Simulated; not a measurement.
# Band gap of Cs2AgBiBr6 (Fm-3m) from density functionals to GW, part 2 of 3

Aim: the gap of Cs2AgBiBr6 (Fm-3m) at several levels of theory on one structure, with the time that each takes.

Density functionals, hybrids and G0W0, plane waves, PAW. Known limits of the many-body steps: finite bands, screening cutoff and k mesh; no spin-orbit coupling in G0W0; d shells not analysed; screening cutoff under 40 eV in some runs.

So far. Step 4 (PBE on the 4×4×4 mesh): Over mesh and path the gap is 1.342 eV, from k = (0.500, 0.000, 0.500) to k = (0.500, 0.500, 0.500). The least direct gap found is 2.294 eV, at k = (0.500, 0.400, 0.600). PBE against PBEsol: 1.342 − 1.250 = +0.092 eV, with the same mesh, files and cutoff, and both edges at the same k points. Step 5 (PBE+SOC on the 4×4×4 mesh): Over mesh and listed points the gap is 1.108 eV, from k = (0.500, 0.000, 0.500) to k = (0.500, 0.500, 0.500).

In doubt: one-shot GW on d or f shells is unsure (steps 10, 11, 12), so the values of those runs are not to be relied on; masses and optical values from hybrid runs of this build are listed as unsure (step 11), which bears on the screening that GW takes from such a start.

## (6) r2SCAN on the 4×4×4 mesh

r2SCAN is a meta-GGA: it depends on the kinetic-energy density as well as on the density and its gradient.

This step: DFT, r2SCAN, plane waves, PAW; PAW set soft_1.

Contents of input.yaml:

```yaml
crystal:
  lattice:
    - [0.0, 5.744148, 5.744148]
    - [5.744148, 0.0, 5.744148]
    - [5.744148, 5.744148, 0.0]
  atoms:
    - { symbol: Cs, position: [0.75, 0.75, 0.75] }
    - { symbol: Cs, position: [0.25, 0.25, 0.25] }
    - { symbol: Ag, position: [0.5, 0.5, 0.5] }
    - { symbol: Bi, position: [0.0, 0.0, 0.0] }
    - { symbol: Br, position: [0.749194, 0.250806, 0.250806] }
    - { symbol: Br, position: [0.250806, 0.250806, 0.749194] }
    - { symbol: Br, position: [0.250806, 0.749194, 0.749194] }
    - { symbol: Br, position: [0.250806, 0.749194, 0.250806] }
    - { symbol: Br, position: [0.749194, 0.250806, 0.749194] }
    - { symbol: Br, position: [0.749194, 0.749194, 0.250806] }
kpoints:
  mp_grid: { grid: [4, 4, 4] }
  band_path:
    path:
      - [0.0, 0.0, 0.0]
      - [0.5, 0.0, 0.5]
      - [0.625, 0.25, 0.625]
      - [0.375, 0.375, 0.75]
      - [0.5, 0.5, 0.5]
      - [0.5, 0.25, 0.75]
      - [0.5, 0.4, 0.6]
    npoints: 1
hamiltonian:
  xc: r2scan
  pseudopotentials: { kind: paw, paw: { folder: soft_1 } }
scf:
  occupations: { method: fixed }
  n_extra_bands: 7
output:
  eigenvalues: true
  forces: true
  stress: true
```

Started as:

```
$ dft run input.yaml --threads 3 --pin off --max-ram 92160MiB --backend cuda --events-out ev --progress --plain --runs-dir out --devices 1 --max-vram 13GiB
```

Numbers of over 12 decimals in the logs are rounded to 6 here.

The log of the run:

```text
[...]
GPUs: using 1 of 1 available (devices: 1).
[...]
GPU FFT provider: cuFFT
GPU libraries: cuBLAS 13.8.2, cuFFT 12.4.0, cuSOLVER 12.3.4
Crystal: 10 atoms, lattice volume = 379.059 Å³
Basis set: ecut = 500 eV, 9577 PW (Γ), exchange–correlation on 240×240×240 points (64 copies of the dense FFT grid, shifted against one another)
[...]
k-point 0: bands = [... 43 lower, 2.2107, 2.2107, 2.6846, 2.6846, 6.0238, 6.0238, 6.0238, 7.5621, ... 3 higher]
  k-point 1: bands = [... 43 lower, 1.9653, 2.1217, 2.3479, 2.3479, 5.5109, 6.5967, 6.5967, 8.1163, ... 3 higher]
  k-point 2: bands = [... 43 lower, 1.9347, 2.0349, 2.1687, 2.1687, 5.0357, 7.1747, 7.1747, 8.9112, ... 3 higher]
  k-point 7: bands = [... 43 lower, 1.9888, 1.9888, 2.1658, 3.2028, 6.2556, 6.6001, 6.6001, 8.9180, ... 3 higher]
[key lines of the parts left out:]
SCF converged after 8 iterations
Free energy (F): -48159.723054 eV
Fermi energy:    3.294518 eV
P = ⅓ Tr σ = -0.8490 GPa (-8.490 kbar)
```

Wall time 10 s (1 × NVIDIA H100 80GB HBM3 (shared by 6 runs) with 3 threads of AMD EPYC 7R13 (Zen 3), shared host); peak memory 1.6 GiB.

This step gave:

```yaml
pressure: -0.8490 GPa
gap: 1.741 eV
valence_top_at: X
conduction_bottom_at: L
least_direct_gap: 2.695 eV
```

Over mesh and listed points the gap is 1.741 eV, from k = (0.500, 0.000, 0.500) to k = (0.500, 0.500, 0.500). The least direct gap found is 2.695 eV, at k = (0.500, 0.400, 0.600). r2SCAN against PBE: 1.741 − 1.342 = +0.399 eV. The runs also differ in plane-wave cutoff (420 eV and 500 eV), so how much of this comes from the functional alone is not known.

## (7) HSE06 on the 2×2×2 mesh

HSE06 mixes in a quarter of exact exchange at short range.

This step: DFT, HSE06, plane waves, PAW; PAW set soft_1.

Changes to input.yaml since step 6:

```diff
@@ -17,3 +17,3 @@
 kpoints:
-  mp_grid: { grid: [4, 4, 4] }
+  mp_grid: { grid: [2, 2, 2] }
   band_path:
@@ -29,3 +29,3 @@
 hamiltonian:
-  xc: r2scan
+  xc: hse06
   pseudopotentials: { kind: paw, paw: { folder: soft_1 } }
@@ -36,3 +36 @@
   eigenvalues: true
-  forces: true
-  stress: true
```

The log of the run:

```text
[...]
GPUs: using 1 of 1 available (devices: 1).
[...]
davidson cushion auto → on  (no smearing: the cushion is to keep the highest requested band from converging to the state above it; pin scf.eigensolver.cushion to override)
[...]
GPU FFT provider: cuFFT
GPU libraries: cuBLAS 13.8.2, cuFFT 12.4.0, cuSOLVER 12.3.4
Crystal: 10 atoms, lattice volume = 379.059 Å³
Basis set: ecut = 420 eV, 7391 PW (Γ)
[...]
Free energy (F): -48070.518137 eV
Frozen-core exchange: fock
[...]
Internal energy: -48070.518137 eV  (E = F + TS)
E sigma→0 (E₀):  -48070.518137 eV
Fermi energy:    2.928519 eV
[...]
--- Band table (eV) ---
  k-point 0: bands = [... 43 lower, 1.7686, 1.7686, 2.1814, 2.1814, 6.1313, 6.1313, 6.1313, 7.6176, ... 3 higher]
  k-point 1: bands = [... 43 lower, 1.5003, 1.6696, 1.6696, 1.7349, 5.1533, 7.3543, 7.3543, 8.9731, ... 3 higher]
  k-point 2: bands = [... 43 lower, 1.3289, 1.7556, 2.1758, 2.9285, 6.5741, 6.5741, 6.9076, 8.4599, ... 3 higher]
```

Elapsed: 20 s, on 1 × NVIDIA H100 80GB HBM3 (shared by 6 runs) with 3 threads; peak memory 1.3 GiB.

Numbers from this step:

```yaml
gap: 2.225 eV
valence_top_at: X
conduction_bottom_at: L
least_direct_gap: 3.211 eV
exact_exchange_fraction: 0.25
```

Over mesh and listed points the gap is 2.225 eV, from k = (0.500, 0.000, 0.500) to k = (0.500, 0.500, 0.500). The least direct gap found is 3.211 eV, at k = (0.500, 0.400, 0.600). HSE06 against PBE: 2.225 − 1.342 = +0.883 eV. The runs also differ in mesh (4×4×4 and 2×2×2), so how much of this comes from the functional alone is not known.

## (8) PBE0 on the 2×2×2 mesh

PBE0 mixes in a quarter of exact exchange at all distances.

This step: DFT, PBE0, plane waves, PAW; PAW set soft_1.

Changes to input.yaml since step 7:

```diff
@@ -29,3 +29,3 @@
 hamiltonian:
-  xc: hse06
+  xc: pbe0
   pseudopotentials: { kind: paw, paw: { folder: soft_1 } }
```

The log of the run:

```text
[...]
GPUs: using 1 of 1 available (devices: 1).
[...]
GPU FFT provider: cuFFT
GPU libraries: cuBLAS 13.8.2, cuFFT 12.4.0, cuSOLVER 12.3.4
Crystal: 10 atoms, lattice volume = 379.059 Å³
Basis set: ecut = 420 eV, 7391 PW (Γ)
Bands: 54, of which v1, the nominal top of the filled ones, is band 47 counted from 1 (46 counted from 0)
Symmetry: 48 space group operations
[...]
k-points: 3 of 8
[...]
Free energy (F): -48064.281875 eV
Frozen-core exchange: fock
[...]
Internal energy: -48064.281875 eV  (E = F + TS)
E sigma→0 (E₀):  -48064.281875 eV
Fermi energy:    2.582568 eV
[...]
--- Band table (eV) ---
  k-point 0: bands = [... 43 lower, 1.3837, 1.3837, 1.8210, 1.8210, 6.4590, 6.4590, 6.4590, 7.9492, ... 3 higher]
  k-point 1: bands = [... 43 lower, 1.1166, 1.2849, 1.2849, 1.3745, 5.4741, 7.7035, 7.7035, 9.3183, ... 3 higher]
  k-point 2: bands = [... 43 lower, 0.9362, 1.3711, 1.8147, 2.5826, 6.9113, 6.9113, 7.2528, 8.8258, ... 3 higher]
```

The job ended after 26 s (1 × NVIDIA H100 80GB HBM3 (shared by 6 runs) with 3 threads; peak memory 1.3 GiB; 38 s of CPU time).

This step gave:

- gap: 2.892 eV
- valence top at: X
- conduction bottom at: L
- least direct gap: 3.883 eV
- exact-exchange fraction: 0.25

Over mesh and listed points the gap is 2.892 eV, from k = (0.500, 0.000, 0.500) to k = (0.500, 0.500, 0.500). The least direct gap found is 3.883 eV, at k = (0.500, 0.400, 0.600). PBE0 against HSE06: 2.892 − 2.225 = +0.667 eV, with the same mesh, files and cutoff, and both edges at the same k points.

## (9) DDH-PBE0 on the 2×2×2 mesh

The input asks for a share of exact exchange of one over the crystal's ε∞, which the program works out first.

This step: DFT, dielectric-dependent PBE0 (fraction 1/eps_inf of PBE), plane waves, PAW; PAW set soft_1.

Changes to input.yaml since step 8:

```diff
@@ -16,2 +16,3 @@
     - { symbol: Br, position: [0.749194, 0.749194, 0.250806] }
+  host: atoms
 kpoints:
@@ -29,3 +30,6 @@
 hamiltonian:
-  xc: pbe0
+  xc:
+    exchange: pbe
+    correlation: pbe
+    exx: { coeff: inverse_dielectric }
   pseudopotentials: { kind: paw, paw: { folder: soft_1 } }
```

The log of the run:

```text
[...]
the fraction of exact exchange is that of a crystal of Cs2Ag1Bi1Br6
GPUs: using 1 of 1 available (devices: 1).
[...]
a weight of exact exchange comes from the crystal, and the text's number only plans the run
Solving k-mesh 2×2×2 for the fraction of exact exchange
[...]
Free energy (F): -48060.361095 eV
Frozen-core exchange: fock
[...]
Internal energy: -48060.361095 eV  (E = F + TS)
E sigma→0 (E₀):  -48060.361095 eV
Fermi energy:    2.761541 eV
[...]
--- Band table (eV) ---
  k-point 0: bands = [... 43 lower, 1.6016, 1.6016, 2.0368, 2.0368, 6.3612, 6.3612, 6.3612, 7.8332, ... 3 higher]
  k-point 1: bands = [... 43 lower, 1.3329, 1.5072, 1.5072, 1.5469, 5.3685, 7.5993, 7.5993, 9.1974, ... 3 higher]
  k-point 2: bands = [... 43 lower, 1.1724, 1.5888, 2.0307, 2.7615, 6.8093, 6.8093, 7.1465, 8.6498, ... 3 higher]
```

Run time: 47 s. Hardware: 1 × NVIDIA H100 80GB HBM3 (shared by 6 runs) with 3 threads; peak memory 2.2 GiB.

This step gave:

- gap: 2.607 eV
- valence top at: X
- conduction bottom at: L
- least direct gap: 3.594 eV
- exact-exchange fraction: 0.2062

Over mesh and listed points the gap is 2.607 eV, from k = (0.500, 0.000, 0.500) to k = (0.500, 0.500, 0.500). The least direct gap found is 3.594 eV, at k = (0.500, 0.400, 0.600). DDH-PBE0 against PBE0: 2.607 − 2.892 = −0.285 eV, with the same mesh, files and cutoff, and both edges at the same k points.

## (10) G0W0@PBE, 2×2×2 mesh, 993 empty bands, screening to 110 eV, PAW set soft_1 files

G0W0 replaces the xc potential by a self-energy built once from the orbitals of the start. Levels are corrected in the window of bands that the input names, at points of the mesh.

This step: G0W0 on PBE, plane waves, PAW; PAW set soft_1.

Changes to input.yaml since step 9:

```diff
@@ -16,20 +16,6 @@
     - { symbol: Br, position: [0.749194, 0.749194, 0.250806] }
-  host: atoms
 kpoints:
   mp_grid: { grid: [2, 2, 2] }
-  band_path:
-    path:
-      - [0.0, 0.0, 0.0]
-      - [0.5, 0.0, 0.5]
-      - [0.625, 0.25, 0.625]
-      - [0.375, 0.375, 0.75]
-      - [0.5, 0.5, 0.5]
-      - [0.5, 0.25, 0.75]
-      - [0.5, 0.4, 0.6]
-    npoints: 1
 hamiltonian:
-  xc:
-    exchange: pbe
-    correlation: pbe
-    exx: { coeff: inverse_dielectric }
+  xc: pbe
   pseudopotentials: { kind: paw, paw: { folder: soft_1 } }
@@ -37,4 +23,7 @@
   occupations: { method: fixed }
-  n_extra_bands: 7
-output:
-  eigenvalues: true
+gw:
+  n_empty_bands: 993
+  ecut_chi: 110.0
+  qp_bands: [v3, c3]
+  qp_kpoints: band_edges
+  screening: { model: contour_deformation }
```

The log of the run:

```text
GPUs: using 1 of 1 available (devices: 1).
[...]
GPU FFT provider: cuFFT
GPU libraries: cuBLAS 13.8.2, cuFFT 12.4.0, cuSOLVER 12.3.4
Crystal: 10 atoms, lattice volume = 379.059 Å³
Basis set: ecut = 420 eV, 7391 PW (Γ)
Bands: 57, of which v1, the nominal top of the filled ones, is band 47 counted from 1 (46 counted from 0)
Symmetry: 48 space group operations
[...]
k-points: 3 of 8
[...]
1    46      2.5426   -22.4643     3.1065   -18.4236  0.7282     1.5814     1.6084  root
[...]
2    47      3.5903   -24.2256     2.4263   -21.1345  0.7464     2.9151     2.9256  root
     2    48      6.3527   -10.3402    -3.5075   -14.2409  0.7596     6.7497     6.7458  root
     2    49      6.3527   -10.3402    -3.5075   -14.2409  0.7596     6.7497     6.7458  root
     2    50      6.6682   -10.8326    -3.6002   -14.8577  0.7511     7.0985     7.0930  root
[key lines of the parts left out:]
SCF converged after 9 iterations
Free energy (F): -48042.114648 eV
Fermi energy:    3.590328 eV
```

The job ended after 20 s (1 × NVIDIA H100 80GB HBM3 (shared by 6 runs) with 3 threads; peak memory 2.1 GiB).

Numbers from this step:

```
bands summed                                    : 1040
RPA ε∞ on this mesh (eigenvalues)               : 5.520, 5.520, 5.520
plane waves in the screening matrix             : 965
G0W0 gap over the corrected points              : 2.309 eV
k of the valence top                            : 0, -0.5, -0.5
k of the conduction bottom                      : 0, 0, -0.5
starting gap on the mesh                        : 1.313 eV
Z at the valence top                            : 0.7464
Z at the conduction bottom                      : 0.7754
least direct G0W0 gap over the corrected points : 3.627 eV
```

Over all 3 irreducible mesh points the G0W0 gap is 2.309 eV, from k = (0.000, -0.500, -0.500) to k = (0.000, 0.000, -0.500). The PBE gap of this run on the mesh is 1.313 eV. The two states that bound the G0W0 gap lie that far apart at the start, so the correction of the gap is 2.309 − 1.313 = +0.996 eV.

## (11) G0W0@HSE06, 2×2×2 mesh, 993 empty bands, screening to 110 eV, PAW set soft_1 files

This step: G0W0 on HSE06, plane waves, PAW; PAW set soft_1.

Changes to input.yaml since step 10:

```diff
@@ -19,3 +19,3 @@
 hamiltonian:
-  xc: pbe
+  xc: hse06
   pseudopotentials: { kind: paw, paw: { folder: soft_1 } }
```

The log of the run:

```text
GPUs: using 1 of 1 available (devices: 1).
[...]
GPU FFT provider: cuFFT
GPU libraries: cuBLAS 13.8.2, cuFFT 12.4.0, cuSOLVER 12.3.4
Crystal: 10 atoms, lattice volume = 379.059 Å³
Basis set: ecut = 420 eV, 7391 PW (Γ)
Bands: 57, of which v1, the nominal top of the filled ones, is band 47 counted from 1 (46 counted from 0)
Symmetry: 48 space group operations
[...]
k-points: 3 of 8
[...]
1    45      1.6695   -21.6485     2.5518   -18.6085  0.7712     1.1766     1.1812  root
     1    46      1.6695   -21.6485     2.5518   -18.6085  0.7712     1.1766     1.1812  root
[...]
2    47      2.9285   -23.1417     1.9075   -20.9275  0.7875     2.6205     2.6218  root
     2    48      6.5741   -10.0256    -3.3548   -13.7695  0.7982     6.9655     6.9632  root
     2    49      6.5741   -10.0256    -3.3548   -13.7695  0.7982     6.9655     6.9632  root
     2    50      6.9076   -10.5163    -3.4256   -14.3537  0.7925     7.3223     7.3194  root
[key lines of the parts left out:]
Free energy (F): -48070.518137 eV
Fermi energy:    2.928462 eV
```

It took 78 s on 1 × NVIDIA H100 80GB HBM3 (shared by 6 runs) with 3 threads; peak memory 2.3 GiB.

Numbers from this step:

* bands summed: 1040
* RPA ε∞ on this mesh (eigenvalues): 3.991, 3.991, 3.991
* plane waves in the screening matrix: 965
* G0W0 gap over the corrected points: 2.860 eV
* k of the valence top: 0, -0.5, -0.5
* k of the conduction bottom: 0, 0, -0.5
* starting gap on the mesh: 2.225 eV
* Z at the valence top: 0.7875
* Z at the conduction bottom: 0.8097
* least direct G0W0 gap over the corrected points: 4.218 eV

Over all 3 irreducible mesh points the G0W0 gap is 2.860 eV, from k = (0.000, -0.500, -0.500) to k = (0.000, 0.000, -0.500). The HSE06 gap of this run on the mesh is 2.225 eV. The two states that bound the G0W0 gap lie that far apart at the start, so the correction of the gap is 2.860 − 2.225 = +0.635 eV. G0W0@HSE06 against G0W0@PBE with 1040 bands: 2.860 − 2.309 = +0.551 eV, with the same mesh, files and cutoffs, and both edges at the same k points.

## (12) G0W0@LDA, 2×2×2 mesh, 993 empty bands, screening to 110 eV, PAW set soft_1 files

This step: G0W0 on LDA, plane waves, PAW; PAW set soft_1.

Changes to input.yaml since step 11:

```diff
@@ -19,4 +19,4 @@
 hamiltonian:
-  xc: hse06
-  pseudopotentials: { kind: paw, paw: { folder: soft_1 } }
+  xc: lda
+  pseudopotentials: { kind: paw, paw: { folder: soft_1 }, xc_functional: pbe }
 scf:
```

The log of the run:

```text
GPUs: using 1 of 1 available (devices: 1).
[...]
GPU FFT provider: cuFFT
GPU libraries: cuBLAS 13.8.2, cuFFT 12.4.0, cuSOLVER 12.3.4
Crystal: 10 atoms, lattice volume = 379.059 Å³
Basis set: ecut = 420 eV, 7391 PW (Γ)
Bands: 57, of which v1, the nominal top of the filled ones, is band 47 counted from 1 (46 counted from 0)
Symmetry: 48 space group operations
[...]
k-points: 3 of 8
[...]
1    46      2.2366   -22.0811     3.0129   -18.3353  0.7220     1.4883     1.5037  root
[...]
2    47      3.2488   -24.1059     2.3581   -21.3078  0.7410     2.8042     2.8088  root
     2    48      5.8934   -10.4211    -3.6250   -14.7069  0.7532     6.5679     6.5541  root
     2    49      5.8934   -10.4211    -3.6250   -14.7069  0.7532     6.5679     6.5541  root
     2    50      6.2229   -10.9226    -3.7302   -15.3282  0.7433     6.9156     6.8982  root
[key lines of the parts left out:]
SCF converged after 9 iterations
Free energy (F): -46729.614914 eV
Fermi energy:    3.248753 eV
```

Run time: 19 s. Hardware: 1 × NVIDIA H100 80GB HBM3 (shared by 6 runs) with 3 threads; peak memory 2.2 GiB; 28 s of CPU time.

Numbers from this step:

| Item | Value |
| --- | --- |
| bands summed | 1040 |
| RPA ε∞ on this mesh (eigenvalues) | 6.160, 6.160, 6.160 |
| plane waves in the screening matrix | 965 |
| G0W0 gap over the corrected points | 2.228 eV |
| k of the valence top | 0, -0.5, -0.5 |
| k of the conduction bottom | 0, 0, -0.5 |
| starting gap on the mesh | 1.143 eV |
| Z at the valence top | 0.7410 |
| Z at the conduction bottom | 0.7703 |
| least direct G0W0 gap over the corrected points | 3.533 eV |

Over all 3 irreducible mesh points the G0W0 gap is 2.228 eV, from k = (0.000, -0.500, -0.500) to k = (0.000, 0.000, -0.500). The LDA gap of this run on the mesh is 1.143 eV. The two states that bound the G0W0 gap lie that far apart at the start, so the correction of the gap is 2.228 − 1.143 = +1.085 eV. G0W0@LDA against G0W0@HSE06 with 1040 bands: 2.228 − 2.860 = −0.632 eV, with the same mesh, files and cutoffs, and both edges at the same k points.

(Continued in part 3 of 3.)

[Paths, hosts, dates, memory and timing lines, banners, echoed tables and standing remarks are left out of the program output.]

[Logs are printed without paths, hosts, clocks, repeated set-up lines and the standing remarks that a program may print on its own settings, such as how far it seeks lower states.]

[Runs of the session that timed out or met a known fault of the program may be left out.]

[Cells called generated may have been cut or substituted from an entry of the Crystallography Open Database or the Materials Project.]

[Hosts, paths, dates, database ids (printed as entryN), source tags and the programs' standing remarks are cut or masked in the printed files.]

[Where an RPA ε∞ is given, it is that of the G0W0 mesh and is not shown converged in it. Names of k-points follow the symmetry that the program found, which can be lower than the space group named. Band edges on a path are those of the sampled points; other points can move an edge, and change direct to indirect where valleys lie close.]

[Hybrid gaps are those of their k-mesh and are not shown converged in it.]
